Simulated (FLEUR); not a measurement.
# Collinear magnetic orders of VS2 with FLEUR, part 4 of 4

Wanted: the moments of VS2 and the energy of each order that was tried.

FLEUR MaX-R8.1; PBEsol; all-electron FLAPW, Dirac cores, scalar-relativistic bands.

So far. Step 6 (Start 5: no spin polarisation): It lies 13.3 meV a seeded atom over the first start. Step 7 (An attempt with other settings): A spiral needs l_noco beside l_ss.

**9. Spin–orbit coupling, moments along [001]**

Level of this step: PBEsol; all-electron FLAPW, Dirac cores, scalar-relativistic bands with spin-orbit coupling (FLEUR).

Spin–orbit coupling ties the spins to the lattice and lets orbital moments form.

A new self-consistent run of the start antiferro q=(0,0,1/2) +-, with the moments along z. The k list default-1 (kpts.xml, not shown) is a Γ-centred 8×8×2 mesh.

Input file inp.xml:

```
<?xml version="1.0" encoding="UTF-8" standalone="no"?>
<fleurInput fleurInputVersion="0.39">
   <comment>
      VS2
   </comment>
   <calculationSetup>
      <cutoffs Kmax="4.36" Gmax="13.1" GmaxXC="13.1" numbands="170"/>
      <scfLoop itmax="90" minDistance="0.00002" maxIterBroyd="15" imix="Anderson" alpha="0.05" precondParam="0.0" spinf="2.0" sdNocoIR="T"/>
      <coreElectrons ctail="T" frcor="F" kcrel="0" coretail_lmax="0"/>
      <xcFunctional name="PBEs" relativisticCorrections="F"/>
      <magnetism jspins="2"/>
      <soc l_soc="T" theta="0.0" phi="0.0" spav="F"/>
      <expertModes spex="0" secvar="F"/>
      <geometryOptimization l_f="F" forcealpha="1.0" forcemix="BFGS" epsdisp="0.00001" epsforce="0.00001"/>
      <ldaU l_linMix="F" mixParam="0.05" spinf="1.0"/>
   </calculationSetup>
   <cell>
      <bzIntegration valenceElectrons="50.0" mode="hist" fermiSmearingEnergy="0.00183747">
         <kPointListSelection listName="default-1"/>
         <xi:include xmlns:xi="http://www.w3.org/2001/XInclude" href="kpts.xml"> </xi:include>
      </bzIntegration>
      <xi:include xmlns:xi="http://www.w3.org/2001/XInclude" href="sym.xml"> </xi:include>
      <bulkLattice scale="1.0">
         <bravaisMatrix>
            <row-1>    6.1787717991218489     0.0000000000377945     0.0000000000000000</row-1>
            <row-2>   -3.0893858995892707     5.3509733421994046     0.0000000000000000</row-2>
            <row-3>    0.0000000000000000     0.0000000000000000    22.4237614457915235</row-3>
         </bravaisMatrix>
      </bulkLattice>
   </cell>
   <atomSpecies>
      <species name="Vanadium (2.001" element="V" atomicNumber="23">
         <mtSphere radius="2.63" gridPoints="869" logIncrement="0.014"/>
         <atomicCutoffs lmax="10" lnonsphr="8"/>
         <electronConfig flipSpins="F">
            <coreConfig>(1s1/2) (2s1/2) (2p1/2) (2p3/2)</coreConfig>
            <valenceConfig>(3s1/2) (3p1/2) (3p3/2) (4s1/2) (3d3/2) (3d5/2)</valenceConfig>
            <stateOccupation state="(3d3/2)" spinUp="0.7005" spinDown="0.4995"/>
            <stateOccupation state="(3d5/2)" spinUp="1.8" spinDown="0.0"/>
         </electronConfig>
         <energyParameters s="4" p="4" d="3" f="4"/>
         <lo type="SCLO" l="0" n="3" eDeriv="0"/>
         <lo type="SCLO" l="1" n="3" eDeriv="0"/>
      </species>
      <species name="Vanadium (-2.001" element="V" atomicNumber="23">
         <mtSphere radius="2.63" gridPoints="869" logIncrement="0.014"/>
         <atomicCutoffs lmax="10" lnonsphr="8"/>
         <electronConfig flipSpins="F">
            <coreConfig>(1s1/2) (2s1/2) (2p1/2) (2p3/2)</coreConfig>
            <valenceConfig>(3s1/2) (3p1/2) (3p3/2) (4s1/2) (3d3/2) (3d5/2)</valenceConfig>
            <stateOccupation state="(3d3/2)" spinUp="0.4995" spinDown="0.7005"/>
            <stateOccupation state="(3d5/2)" spinUp="0.0" spinDown="1.8"/>
         </electronConfig>
         <energyParameters s="4" p="4" d="3" f="4"/>
         <lo type="SCLO" l="0" n="3" eDeriv="0"/>
         <lo type="SCLO" l="1" n="3" eDeriv="0"/>
      </species>
      <species name="Sulfur (S)" element="S" atomicNumber="16">
         <mtSphere radius="1.72" gridPoints="569" logIncrement="0.02"/>
         <atomicCutoffs lmax="6" lnonsphr="4"/>
         <electronConfig flipSpins="F">
            <coreConfig>(1s1/2) (2s1/2) (2p1/2) (2p3/2)</coreConfig>
            <valenceConfig>(3s1/2) (3p1/2) (3p3/2)</valenceConfig>
            <stateOccupation state="(3p1/2)" spinUp="0.666667" spinDown="0.666667"/>
            <stateOccupation state="(3p3/2)" spinUp="1.333333" spinDown="1.333333"/>
         </electronConfig>
         <energyParameters s="3" p="3" d="3" f="4"/>
      </species>
   </atomSpecies>
   <atomGroups>
      <atomGroup species="Vanadium (2.001">
         <relPos label="                   1">.0000000000 .0000000000 .0000000000</relPos>
         <force calculate="T" relaxXYZ="TTT"/>
      </atomGroup>
      <atomGroup species="Vanadium (-2.001">
         <relPos label="                   2">.0000000000 .0000000000 1.000/2.000</relPos>
         <force calculate="T" relaxXYZ="TTT"/>
      </atomGroup>
      <atomGroup species="Sulfur (S)">
         <relPos label="                   3">-1.000/3.000 1.000/3.000 .3803116650</relPos>
         <relPos label="                   6">1.000/3.000 -1.000/3.000 -.3803116650</relPos>
         <force calculate="T" relaxXYZ="TTT"/>
      </atomGroup>
      <atomGroup species="Sulfur (S)">
         <relPos label="                   4">-1.000/3.000 1.000/3.000 -.1196883350</relPos>
         <relPos label="                   5">1.000/3.000 -1.000/3.000 .1196883350</relPos>
         <force calculate="T" relaxXYZ="TTT"/>
      </atomGroup>
   </atomGroups>
   <output dos="F" band="F" slice="F">
      <bandDOS minEnergy="-.5*Htr" maxEnergy="0.5*Htr" sigma="0.015" storeEVData="T"/>
      <plotting iplot="0" polar="F">
         <plot TwoD="T" vec1="  1.0  0.0  0.0" vec2="  0.0  1.0  0.0" vec3="  0.0  0.0  1.0" zero="  0.0  0.0  0.0" file="plot"/>
      </plotting>
      <moessbauerParams electricFieldGradient="F" isomerShift="F" coreHyperfine="F" valenceHyperfine="F"/>
   </output>
</fleurInput>
```

Input file crystal.txt:

```
VS2
&input film=F cartesian=F /
3.26966522751  0.00000000002  0.00000000000
-1.63483261377  2.83161314888  0.00000000000
0.00000000000  0.00000000000  11.86614354000
1.8897261246
1.0 1.0 1.0

6
23 0.00000000000  0.00000000000  0.00000000000 : 2.001
23 0.00000000000  0.00000000000  0.50000000000 : -2.001
16 0.66666666667  0.33333333333  0.38031166500
16 0.66666666667  0.33333333333  0.88031166500
16 0.33333333333  0.66666666667  0.11968833500
16 0.33333333333  0.66666666667  0.61968833500

&soc 0.0000000 0.0000000 /
&kpt div1=8 div2=8 div3=2 gamma=T /
```

Run with:

```
$ OMP_NUM_THREADS=1 inpgen -f crystal.txt > inpgen.log  # inp.xml is then edited as shown
$ OMP_NUM_THREADS=1 mpirun -n 4 fleur_MPI > fleur.log
```

What it wrote:

```text
[banner, memory and clock lines left out]
Welcome to FLEUR        (www.flapw.de)
      MaX-Release 8.1          (www.max-centre.eu)

 ========== k-point set info ==========
 Selected k-point list: default-1
 k-point list type: mesh
 8 x 8 x 2
 Number of k points: 24

 [... set-up left out ...]
 Iteration:     1   Distance:      12.05328978 me/bohr^3
 Iteration:     2   Distance:      10.08576272 me/bohr^3
 Iteration:     3   Distance:       6.18612861 me/bohr^3
 Iteration:     4   Distance:       8.47073665 me/bohr^3
 Iteration:     5   Distance:       4.20905377 me/bohr^3
 Iteration:     6   Distance:       4.35403862 me/bohr^3
 Iteration:     7   Distance:       3.41446065 me/bohr^3
 Iteration:     8   Distance:       1.38650818 me/bohr^3
 Iteration:     9   Distance:       0.95426019 me/bohr^3
 Iteration:    10   Distance:       1.32823979 me/bohr^3
[... 14 iterations left out ...]
 Iteration:    25   Distance:       0.00226415 me/bohr^3
 Iteration:    26   Distance:       0.00092286 me/bohr^3
 Iteration:    27   Distance:       0.00046422 me/bohr^3
 Iteration:    28   Distance:       0.00016524 me/bohr^3
 Iteration:    29   Distance:       0.00006404 me/bohr^3
 Iteration:    30   Distance:       0.00005811 me/bohr^3
 Iteration:    31   Distance:       0.00005313 me/bohr^3
 Iteration:    32   Distance:       0.00004949 me/bohr^3
 Iteration:    33   Distance:       0.00002773 me/bohr^3
 Iteration:    34   Distance:       0.00001522 me/bohr^3

 ********************************************************************
 Run finished successfully
 Stop message:
   all done
 ********************************************************************

--- out.xml (last complete iteration) ---
<iteration numberForCurrentRun="   34" overallNumber="   34">
         [... left out ...]
         <bandgap value="0.0228586416" units="eV"/>
         <sumValenceSingleParticleEnergies value="-21.3205225494" units="Htr"/>
         <FermiEnergy value="0.2375389051" units="Htr"/>
         [... left out ...]
         <magneticMomentsInMTSpheres units="muBohr">
            <globalMagMoment atomType="1" vec="0.00000   0.00000   0.58100"/>
            <globalMagMoment atomType="2" vec="0.00000   0.00000  -0.58100"/>
            <globalMagMoment atomType="3" vec="0.00000   0.00000   0.01664"/>
            <globalMagMoment atomType="4" vec="0.00000   0.00000  -0.01664"/>
         </magneticMomentsInMTSpheres>
         <orbitalMomentsInMTSpheres units="muBohr">
            <globalMagMoment atomType="1" vec="0.00000   0.00000  -0.00691"/>
            <globalMagMoment atomType="2" vec="0.00000   0.00000   0.00691"/>
            <globalMagMoment atomType="3" vec="0.00000   0.00000  -0.00005"/>
            <globalMagMoment atomType="4" vec="0.00000   0.00000   0.00005"/>
         </orbitalMomentsInMTSpheres>
         [... left out ...]
         <totalEnergy value="    -3491.1178875836" units="Htr">
            <sumOfEigenvalues value="    -1998.2140831736">
               <coreElectrons value="-1976.8935606242"/>
               <valenceElectrons value="-21.3205225494"/>
            </sumOfEigenvalues>
         [... left out ...]
            <freeEnergy value="-3491.1186079038"/>
            <extrapolationTo0K value="-3491.1182477437"/>
         </totalEnergy>
         <densityConvergence units="me/bohr^3">
            <chargeDensity spin="1" distance="0.0000101735"/>
            <chargeDensity spin="2" distance="0.0000074374"/>
            <overallChargeDensity distance="0.0000152198"/>
            <spinDensity distance="0.0000092730"/>
         </densityConvergence>
      </iteration>
```

Run time: 7.6 min. Hardware: 4 MPI ranks of Arm Neoverse V1, shared host; peak memory 0.8 GiB; 30 min of CPU time.

Spin moment in the muffin-tin sphere by atom:

| atom | spin moment in the muffin-tin sphere (μB) |
| --- | --- |
| V1 | 0.581 |
| V2 | -0.581 |
| S3 | 0.017 |
| S4 | -0.017 |
| S5 | -0.017 |
| S6 | 0.017 |

Read from the output:

| Item | Value |
| --- | --- |
| free energy | -94998.1769 eV |
| program's band gap on this mesh (in a metal only a level spacing) | 0.02286 eV |
| magnetization | 0 μB |
| final state | antiferromagnetic |
| orbital moment along the spin | -0.00691 μB |

Orbital moment in the sphere, along the spin axis by atom:

| atom | orbital moment in the sphere, along the spin axis (μB) |
| --- | --- |
| V1 | -0.0069 |
| V2 | 0.0069 |
| S3 | -0.0001 |
| S4 | 0.0001 |
| S5 | 0.0001 |
| S6 | -0.0001 |

**10. Results**

| Item | Value |
| --- | --- |
| lowest state found | antiferromagnetic (typed antiferro q=(0,0,1/2) +-) |
| largest site spin moment | 0.580 μB |
| next finished state | ferromagnetic, 3.47 meV a seeded atom higher |
| energy gained by spin polarisation | 16.8 meV a seeded atom |
| orbital moment on the atom of largest spin, along its spin (spin–orbit run) | -0.00691 μB |

In words: The lowest state found is antiferromagnetic, reached from the start antiferro q=(0,0,1/2) +-, with moments up to 0.580 μB. The next finished state costs 3.5 meV a seeded atom. Spin polarisation gains little, as in a weak itinerant magnet. 2 starts gave no converged result and are missing from the ranking; where cut off, the energy had nearly settled 17 meV a seeded atom or more over the lowest. On the atom of largest spin the orbital moment is almost quenched. This is the lowest of 3 finished starts, no proof of the ground state.

[Logs and program files are shortened in this print: banners, set-up blocks, solver, clock and traceback lines can be left out without a mark of their own.]

[Logs are printed without paths, hosts, clocks, repeated set-up lines and the standing remarks that a program may print on its own settings, such as how far it seeks lower states.]

[Hosts, paths, dates, database ids (printed as entryN), source tags and the programs' standing remarks are cut or masked in the printed files.]

[Where a cell is said to come from a database of computed structures, the database is the Materials Project.]
